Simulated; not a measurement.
## CdS (Hawleyite, F-43m): heat capacity C_V against temperature, fitted and tested on a withheld row

System: CdS (Hawleyite, F-43m), 1 Cd and 1 S in the cell. Cell as run: a = 4.071, b = 4.071, c = 4.071 Å, angles 60.0, 60.0, 60.0°, 2 atoms. From the study “CdS (Hawleyite, F-43m): phonons and vibrational spectra”.

Method: DFT LDA, scalar-relativistic, plane waves, PAW; PAW set soft_1. Settings shared by all rows: cutoff 420 eV, 12×12×12 k-mesh, 4×4×4 q-mesh, fixed occupations, PAW set soft 1. The program's warnings: phonon interpolation lacks quadrupole term. Without the field, the optical modes at Γ form one degenerate level at 244 cm⁻¹. With the macroscopic field of the longitudinal modes the top of the zone-centre spectrum lies at 297 cm⁻¹, against 244 cm⁻¹ without it. These are harmonic frequencies at zero temperature: anharmonic shifts, linewidths and thermal expansion are left out.

Harmonic thermodynamic functions per atom, from the density of states. Interpolated from a 4×4×4 q mesh.

Computed values, one withheld:

| temperature (K) | heat capacity C_V (J/mol-atom/K) |
| --- | --- |
| 0 | 0.00 |
| 50 | 8.60 |
| 100 | 14.74 |
| 200 | 21.02 |
| 300 | 23.02 |
| 400 | 23.82 |
| 500 | 24.21 |
| 600 | ? |
| 700 | 24.56 |
| 800 | 24.65 |
| 900 | 24.71 |
| 1000 | 24.76 |

What heat capacity C_V should the row at temperature = 600 K hold? Fit a suitable law to the other rows.

**Law.** At high temperature the harmonic heat capacity approaches 3R as C_V = 3R (1 − Θ²/20T² + b/T⁴), a parabola in 1/T², with Θ the second-moment Debye temperature. Only rows above 0.85 × 3R are used. In symbols, C_V = c0 + c1 w + c2 w², w = 10⁴/T², with heat capacity C_V in J/mol-atom/K.

**Fit.** Least squares on 7 rows gives c0 = 24.9425, c1 = -18.8743 and c2 = 14.1793.

```
temperature (K)         w  computed     fit  computed − fit
            300   0.11111     23.02  23.020           0.000
            400    0.0625     23.82  23.818           0.002
            500      0.04     24.21  24.210           0.000
            700  0.020408     24.56  24.563          -0.003
            800  0.015625     24.65  24.651          -0.001
            900  0.012346     24.71  24.712          -0.002
           1000      0.01     24.76  24.755           0.005
```

The intercept, 24.94, stands against 3R = 24.94 J/(mol K). From the linear term, Θ = √(−20 × 10⁴ c1 / c0) = 389 K.

**Prediction.** At temperature = 600 K, w = 0.027778, so the law predicts 24.429 J/mol-atom/K. The computed value is 24.43 J/mol-atom/K, within one unit of its last digit of the prediction. The row lies between fitted rows, so this is an interpolation. The miss is of the size of the rounding of the printed values.

The run (DFPT phonons, LDA, CdS, 2 atoms, k-mesh 12×12×12, cutoff 420 eV, q-mesh 4×4×4) took 4.9 min on 4 threads of Arm Neoverse V1, shared host.

[Logs are printed without paths, hosts, clocks, repeated set-up lines and the standing remarks that a program may print on its own settings, such as how far it seeks lower states.]

[Hosts, paths, dates, database ids (printed as entryN), source tags and the programs' standing remarks are cut or masked in the printed files.]
